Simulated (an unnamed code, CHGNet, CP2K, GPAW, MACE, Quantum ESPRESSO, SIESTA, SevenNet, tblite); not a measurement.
# Running Pnnm (COD entry) AlH3, size series (24 atoms) with CP2K

How do the settings of CP2K change the result for Pnnm (COD entry) AlH3, size series (24 atoms)? A plane-wave run serves as the yardstick.

Main program and level: CP2K 2026.2; the method is named at each step.

## 1. Starting point

The cell holds 24 atoms: 6 Al and 18 H. Its edges and angles: a = 5.381 Å, b = 7.356 Å, c = 5.775 Å, α = 90.0°, β = 90.0°, γ = 90.0°. It derives from AlH3 (Pnnm (measured, COD)), repeated 1×1×1. Pnnm (COD entry) AlH3 (cell 5.381, 7.356, 5.775, 90, 90, 90), 1 x 1 x 1 conventional cells; ideal positions. Then every atom was moved at random, 0.05 Å r.m.s. a Cartesian component (hydrogen 0.6 of that).

The yardstick, on the same geometry:

* method: Kohn-Sham DFT, PBE, PAW, plane waves (unnamed code); cutoff 420 eV, Γ point, fermi-dirac smearing of 0.05 eV; PAW set soft_2
* r.m.s. force component: 0.697 eV/Å
* longest force: 2.868 eV/Å
* pressure: 0.3004 GPa
* gap (highest filled to lowest empty level): 3.676 eV
* SCF cycles: 6
* time: 0.87 s on 8 threads of Arm Neoverse V2, shared host
* CPU time: 2.2 s

## 2. PBE, DZVP-UZH, 450/50 Ry, diagonalisation

Method: Kohn-Sham DFT, PBE, GTH-PBE pseudopotentials, Gaussian and plane waves, DZVP-MOLOPT (UZH set), diagonalisation.

The input, input.inp:

```
&GLOBAL
  PROJECT cell
  RUN_TYPE ENERGY_FORCE
  PRINT_LEVEL LOW
&END GLOBAL
&FORCE_EVAL
  METHOD QS
  STRESS_TENSOR ANALYTICAL
  &DFT
    BASIS_SET_FILE_NAME BASIS_MOLOPT_UZH
    POTENTIAL_FILE_NAME POTENTIAL_UZH
    &MGRID
      CUTOFF 450
      REL_CUTOFF 50
    &END MGRID
    &QS
      EPS_DEFAULT 1.0E-12
    &END QS
    &SCF
      SCF_GUESS ATOMIC
      EPS_SCF 1.0E-06
      MAX_SCF 200
      ADDED_MOS 14
      &DIAGONALIZATION
        ALGORITHM STANDARD
      &END DIAGONALIZATION
      &SMEAR ON
        METHOD FERMI_DIRAC
        ELECTRONIC_TEMPERATURE [K] 580
      &END SMEAR
      &MIXING
        METHOD BROYDEN_MIXING
        ALPHA 0.3
        NBROYDEN 8
      &END MIXING
      &PRINT
        &RESTART OFF
        &END RESTART
      &END PRINT
    &END SCF
    &XC
      &XC_FUNCTIONAL PBE
      &END XC_FUNCTIONAL
    &END XC
    &PRINT
      &MULLIKEN ON
      &END MULLIKEN
      &LOWDIN ON
      &END LOWDIN
      &MO ON
        EIGENVALUES T
        OCCUPATION_NUMBERS T
        MO_INDEX_RANGE 7 30
        &EACH
          QS_SCF 0
        &END EACH
        ADD_LAST NUMERIC
      &END MO
    &END PRINT
  &END DFT
  &SUBSYS
    &CELL
      A 5.38060 0.00000 0.00000
      B 0.00000 7.35550 0.00000
      C 0.00000 0.00000 5.77510
    &END CELL
    &TOPOLOGY
      COORD_FILE_NAME structure.xyz
      COORD_FILE_FORMAT XYZ
    &END TOPOLOGY
    &KIND Al
      BASIS_SET DZVP-MOLOPT-PBE-GTH-q3
      POTENTIAL GTH-PBE-q3
    &END KIND
    &KIND H
      BASIS_SET DZVP-MOLOPT-PBE-GTH-q1
      POTENTIAL GTH-PBE-q1
    &END KIND
  &END SUBSYS
  &PRINT
    &FORCES ON
    &END FORCES
    &STRESS_TENSOR ON
    &END STRESS_TENSOR
  &END PRINT
&END FORCE_EVAL
```

The input, structure.xyz:

```xyz
24

Al 0.03062 7.31791 2.93375
Al 2.69950 3.72681 0.06047
Al 4.27220 0.67428 5.72774
Al 1.03652 6.66291 5.71013
Al 3.79182 4.28679 2.94894
Al 1.57555 3.15529 2.88790
H 5.37995 3.67621 2.90944
H 2.70983 0.00758 0.04147
H 4.08985 0.55850 1.85386
H 1.28268 6.79516 1.78820
H 3.99865 4.23684 1.09219
H 1.38217 3.11322 1.06724
H 1.29134 6.77971 4.00059
H 4.06397 0.53607 3.94699
H 1.37964 3.11682 4.65912
H 4.01748 4.24729 4.69308
H 0.54656 0.99034 5.74778
H 4.80240 6.45114 0.03211
H 2.18307 4.61646 2.85971
H 3.15615 2.75574 2.89136
H 3.35416 2.03497 0.02668
H 2.04613 5.31942 0.02073
H 4.72901 5.65998 2.91348
H 0.65224 1.67683 2.89038
```

On the command line:

```console
> OMP_NUM_THREADS=2 cp2k.psmp -i input.inp > output.txt
```

Numbers of over 12 decimals in the logs are rounded to 6 here.

The log of the run:

```text
CP2K| version string:                                       CP2K version 2026.2
 CP2K| Input file name                                                 input.inp
 GLOBAL| Basis set file name                                    BASIS_MOLOPT_UZH
 GLOBAL| Potential file name                                       POTENTIAL_UZH
 GLOBAL| Run type                                                   ENERGY_FORCE
 GLOBAL| Total number of message passing processes                             1
 GLOBAL| Number of threads for this process                                    2
 TOTAL NUMBERS AND MAXIMUM NUMBERS
  Total number of            - Atomic kinds:                                   2
                             - Atoms:                                         24
                             - Shell sets:                                    24
                             - Shells:                                        84
                             - Primitive Cartesian functions:                114
                             - Cartesian basis functions:                    174
                             - Spherical basis functions:                    168
  Maximum angular momentum of- Orbital basis functions:                        2
                             - Local part of the GTH pseudopotential:          2
                             - Non-local part of the GTH pseudopotential:      2
 SCF PARAMETERS         Density guess:                                    ATOMIC
                        max_scf:                                             200
                        eps_scf:                                        1.00E-06
                        added MOs                                        14    0
                        Mixing method:                            BROYDEN_MIXING
                                                charge density mixing in g-space
                        Smear method:                                FERMI_DIRAC
                        Electronic temperature [K]:                        580.0
                        Electronic temperature [a.u.]:                  1.84E-03
                        Accuracy threshold:                             1.00E-10
 Extrapolation method: initial_guess
 Number of electrons:                                                         36
 Number of occupied orbitals:                                                 18
 Number of molecular orbitals:                                                32
 Number of orbital functions:                                                168
 Number of independent orbital functions:                                    168
 SCF WAVEFUNCTION OPTIMIZATION
  Step     Update method      Convergence         Total energy    Change
     1 NoMix/Diag. 0.30E+00     1.74154058       -22.6751169711 -2.27E+01
     2 Broy./Diag. 0.30E+00     0.11600535       -21.1147240840  1.56E+00
     3 Broy./Diag. 0.30E+00     0.19106083       -22.5313775091 -1.42E+00
     4 Broy./Diag. 0.30E+00     0.01631572       -22.8943920841 -3.63E-01
     5 Broy./Diag. 0.30E+00     0.01017812       -22.8753057147  1.91E-02
     6 Broy./Diag. 0.30E+00     0.00248685       -22.8806705425 -5.36E-03
     7 Broy./Diag. 0.30E+00     0.00057500       -22.8786594976  2.01E-03
[...]
12 Broy./Diag. 0.30E+00     0.00000270       -22.8799495320 -1.67E-05
    13 Broy./Diag. 0.30E+00     0.00000130       -22.8799481215  1.41E-06
    14 Broy./Diag. 0.30E+00     0.00000013       -22.8799468276  1.29E-06
  *** SCF run converged in    14 steps ***
  Electronic density on regular grids:        -36.0000000000        0.0000000000
  Core density on regular grids:               35.9999999999       -0.0000000001
  Total charge density on r-space grids:       -0.0000000001
  Total charge density g-space grids:          -0.0000000001
  Overlap energy of the core charge distribution:               3.86164e-09
  Self energy of the core charge distribution:                -59.164099
  Core Hamiltonian energy:                                     16.192734
  Hartree energy:                                              31.296317
  Exchange-correlation energy:                                -11.204898
  Electronic entropic energy:                                  -0.000000
  Fermi energy:                                                 0.066418
  Total energy:                                               -22.879947
  Total energy (extrapolated to T->0):                        -22.879947
 MO| EIGENVALUES AND OCCUPATION NUMBERS
 MO|
 MO|  Index      Eigenvalue [a.u.]        Eigenvalue [eV]             Occupation
 MO|      7              -0.137588              -3.743958               2.000000
 MO|      8              -0.132200              -3.597339               2.000000
 MO|      9              -0.108909              -2.963562               2.000000
 MO|     10              -0.100887              -2.745284               2.000000
 MO|     11              -0.100060              -2.722764               2.000000
 MO|     12              -0.097016              -2.639933               2.000000
[...]
MO|     28               0.276750               7.530757               0.000000
 MO|     29               0.297980               8.108462               0.000000
 MO|     30               0.316015               8.599213               0.000000
 MO| Sum:                                                              36.000000
 MO| E(Fermi):            0.066418 a.u.          1.807321 eV
 MO| Band gap:            0.135541 a.u.          3.688265 eV
 !-----------------------------------------------------------------------------!
                     Mulliken Population Analysis
 #  Atom  Element  Kind  Atomic population                           Net charge
       1     Al       1          2.137107                              0.862893
       2     Al       1          2.131854                              0.868146
       3     Al       1          2.125056                              0.874944
       4     Al       1          2.175951                              0.824049
       5     Al       1          2.107584                              0.892416
       6     Al       1          2.113030                              0.886970
[...]
# Total charge                             36.000000                 -0.000000
 !-----------------------------------------------------------------------------!
 LOWDIN POPULATION ANALYSIS
 #  Atom  Element  Kind  Atomic population                           Net charge
[...]
22     H        2          1.258747                             -0.258747
      23     H        2          1.259692                             -0.259692
      24     H        2          1.272060                             -0.272060
 # Total charge                             36.000000                 -0.000000
 ENERGY| Total FORCE_EVAL ( QS ) energy [hartree]            -22.879945
 FORCES| Atomic forces [hartree/bohr]
 FORCES|   Atom     x               y               z               |f|
 FORCES|      1 -8.64168843E-03  1.22363965E-02 -1.57844380E-02   2.17613571E-02
 FORCES|      2 -2.49619923E-03 -1.16865499E-02 -7.75447129E-03   1.42456409E-02
 FORCES|      3 -2.45764852E-02  6.65592712E-03  1.03307360E-02   2.74777928E-02
 FORCES|      4  4.04286408E-02  1.09494199E-02  1.62877986E-02   4.49405961E-02
 FORCES|      5  3.39046430E-02  9.45925302E-03 -4.82600078E-03   3.55287569E-02
 FORCES|      6 -3.96693320E-02 -3.91809393E-02  9.31077076E-04   5.57644045E-02
[...]
FORCES|     22 -1.54659872E-02  7.62036344E-04 -1.25026789E-03   1.55351417E-02
 FORCES|     23 -1.24435140E-02  7.90101981E-03  3.42827710E-04   1.47439712E-02
 FORCES|     24  1.62365347E-02 -3.65504738E-03  8.78869760E-04   1.66660386E-02
 FORCES| Sum    -3.64348424E-06 -3.19041540E-07 -6.67931478E-07
 FORCES| Total atomic force                                       3.71791573E-06
 STRESS| Analytical stress tensor [bar]
 STRESS|                        x                   y                   z
 STRESS|      x        3.41341881124E+04  -8.79683886044E+03  -1.52249694065E+03
 STRESS|      y       -8.79683886044E+03   2.59467252358E+04  -1.27768666537E+03
 STRESS|      z       -1.52249694065E+03  -1.27768666537E+03  -6.78574304220E+04
 STRESS| 1/3 Trace                                            -2.59217235793E+03
```

Banners, paths, timers and routine set-up lines are dropped from the logs unmarked, and long logs keep their key lines alone; longer cuts are marked.

Compared with the plane-wave run:

| Item | Value |
| --- | --- |
| r.m.s. force component | 0.7003 eV/Å |
| r.m.s. difference of force components | 15.89 meV/Å |
| longest difference of force vectors | 47.17 meV/Å |
| force difference over r.m.s. force | 2.279 % |
| slope of forces against the reference's | 1.004 |
| correlation of force components | 0.9998 |
| gap (highest filled to lowest empty level) | 3.688 eV |
| gap difference | 0.0127 eV |
| pressure | -0.2592 GPa |
| pressure difference | -0.5596 GPa |

Length of the force difference by element (eV/Å):

```csv
element,atoms,mean,most
Al,6,0.015,0.028
H,18,0.029,0.047
```

Levels nearest the highest filled one (eV from it): -3.57, -3.42, -2.78, -2.57, -2.54, -2.46, -1.69, -1.27, -0.95, -0.73, -0.45, 0.00, 3.69, 3.81, 4.31, 5.07, 5.43, 6.37, 6.69, 6.78, 7.15, 7.71, 8.29, 8.78.

A closer look about Al6, which bears the longest force: 12 atoms, nearest first, numbered in the order of the input, with positions taken from that point.

```csv
atom,x,y,z,distance (Å),bonds,Mulliken charge (e),Fx,Fy,Fz (eV/Å)
Al6,0.00,0.00,0.00,0.00,6,0.89,-2.04,-2.01,0.05
H19,0.61,1.46,-0.03,1.58,2,-0.23,-0.28,1.56,0.01
H20,1.58,-0.40,0.00,1.63,2,-0.20,0.74,-0.81,-0.01
H7,-1.58,0.52,0.02,1.66,2,-0.35,-0.24,0.10,-0.04
H24,-0.92,-1.48,0.00,1.74,2,-0.40,0.83,-0.19,0.05
H15,-0.20,-0.04,1.77,1.78,2,-0.27,0.95,0.27,-0.17
H12,-0.19,-0.04,-1.82,1.83,2,-0.25,0.75,0.18,0.55
Al5,2.22,1.13,0.06,2.49,6,0.89,1.74,0.49,-0.25
Al2,1.12,0.57,-2.83,3.10,6,0.87,-0.13,-0.60,-0.40
H11,2.42,1.08,-1.80,3.20,2,-0.26,-0.67,0.01,0.65
Al2,1.12,0.57,2.95,3.21,6,0.87,-0.13,-0.60,-0.40
H16,2.44,1.09,1.81,3.23,2,-0.27,-0.85,-0.09,-0.29
```

Forces lie 2.3 % from the reference's.

## 3. GFN1-xTB, diagonalisation

Method: GFN1-xTB tight binding (the program's own implementation), diagonalisation.

The input, input.inp:

```
&GLOBAL
  PROJECT cell
  RUN_TYPE ENERGY_FORCE
  PRINT_LEVEL LOW
&END GLOBAL
&FORCE_EVAL
  METHOD QS
  STRESS_TENSOR ANALYTICAL
  &DFT
    &QS
      METHOD XTB
      &XTB
        GFN_TYPE 1
        DO_EWALD T
        CHECK_ATOMIC_CHARGES F
      &END XTB
    &END QS
    &SCF
      SCF_GUESS ATOMIC
      EPS_SCF 1.0E-06
      MAX_SCF 200
      ADDED_MOS 14
      &DIAGONALIZATION
        ALGORITHM STANDARD
      &END DIAGONALIZATION
      &SMEAR ON
        METHOD FERMI_DIRAC
        ELECTRONIC_TEMPERATURE [K] 580
      &END SMEAR
      &MIXING
        METHOD BROYDEN_MIXING
        ALPHA 0.3
        NBROYDEN 8
      &END MIXING
      &PRINT
        &RESTART OFF
        &END RESTART
      &END PRINT
    &END SCF
    &PRINT
      &MULLIKEN ON
      &END MULLIKEN
    &END PRINT
  &END DFT
  &SUBSYS
    &CELL
      A 5.38060 0.00000 0.00000
      B 0.00000 7.35550 0.00000
      C 0.00000 0.00000 5.77510
    &END CELL
    &COORD
      SCALED
      Al 0.00569 0.99489 0.50800
      Al 0.50171 0.50667 0.01047
      Al 0.79400 0.09167 0.99180
      Al 0.19264 0.90584 0.98875
      Al 0.70472 0.58280 0.51063
      Al 0.29282 0.42897 0.50006
      H 0.99988 0.49979 0.50379
      H 0.50363 0.00103 0.00718
      H 0.76011 0.07593 0.32101
      H 0.23839 0.92382 0.30964
      H 0.74316 0.57601 0.18912
      H 0.25688 0.42325 0.18480
      H 0.24000 0.92172 0.69273
      H 0.75530 0.07288 0.68345
      H 0.25641 0.42374 0.80676
      H 0.74666 0.57743 0.81264
      H 0.10158 0.13464 0.99527
      H 0.89254 0.87705 0.00556
      H 0.40573 0.62762 0.49518
      H 0.58658 0.37465 0.50066
      H 0.62338 0.27666 0.00462
      H 0.38028 0.72319 0.00359
      H 0.87890 0.76949 0.50449
      H 0.12122 0.22797 0.50049
    &END COORD
  &END SUBSYS
  &PRINT
    &FORCES ON
    &END FORCES
    &STRESS_TENSOR ON
    &END STRESS_TENSOR
  &END PRINT
&END FORCE_EVAL
```

On the command line:

```console
> OMP_NUM_THREADS=1 cp2k.psmp -i input.inp > output.txt
```

The log of the run:

```text
CP2K| version string:                                       CP2K version 2026.2
 CP2K| Input file name                                                 input.inp
 GLOBAL| Basis set file name                                           BASIS_SET
 GLOBAL| Potential file name                                           POTENTIAL
[... lines left out ...]
                        Smear method:                                FERMI_DIRAC
[... lines left out ...]
 Number of electrons:                                                         36
[... lines left out ...]
  Step     Update method    Convergence         Total energy    Change
[... lines left out ...]
  *** SCF run converged in   106 steps ***
[... lines left out ...]
  Fermi energy:                                                -0.0073716
  Total energy:                                               -17.334094
  Total energy (extrapolated to T->0):                        -17.334094
[... lines left out ...]
 ENERGY| Total FORCE_EVAL ( QS ) energy [hartree]            -17.334094
[... lines left out ...]
 FORCES|      1 -5.07815275E-03  8.61031441E-03 -1.13876230E-02   1.51526601E-02
 FORCES|      2 -4.03709664E-04 -6.16300968E-03 -1.69879438E-03   6.40558913E-03
 FORCES|      3 -2.80653918E-02  9.78304487E-03  3.90563575E-03   2.99771275E-02
[...]
FORCES|     23 -2.09112168E-02  5.18839385E-03 -9.09312790E-04   2.15644445E-02
 FORCES|     24  2.29319159E-02 -5.77929444E-03  1.47282112E-04   2.36494123E-02
 FORCES| Sum    -1.89778748E-15  1.90732846E-15  2.50794936E-15
 FORCES| Total atomic force                                       3.67822093E-15
 STRESS| Analytical stress tensor [bar]
 STRESS|                        x                   y                   z
 STRESS|      x        8.34586791061E+04  -8.21446535029E+03  -1.98283916031E+02
 STRESS|      y       -8.21446535029E+03   3.26056804271E+04   2.48138974191E+02
 STRESS|      z       -1.98283916031E+02   2.48138974191E+02  -3.69779016356E+04
 STRESS| 1/3 Trace                                             2.63621526325E+04
```

Numbers from this run, and their distance from the reference:

* r.m.s. force component: 0.7322 eV/Å
* r.m.s. difference of force components: 281.8 meV/Å
* longest difference of force vectors: 772.8 meV/Å
* force difference over r.m.s. force: 40.44 %
* slope of forces against the reference's: 0.9701
* correlation of force components: 0.9234
* pressure: 2.636 GPa
* pressure difference: 2.336 GPa

Against the first run (2.3 %), the force difference from the reference is 40 % (106 SCF steps against 14); the model has changed, so this is no error of the program alone.

(Continued in part 2 of 5.)

[Also dropped from logs without a mark: logging warnings of Python, and SIESTA's first energy breakdown and zero terms.]

[Logs are printed without paths, hosts, clocks, repeated set-up lines and the standing remarks that a program may print on its own settings, such as how far it seeks lower states.]

[Hosts, paths, dates, database ids (printed as entryN), source tags and the programs' standing remarks are cut or masked in the printed files.]

[This study's Quantum ESPRESSO runs used version 7.5.]
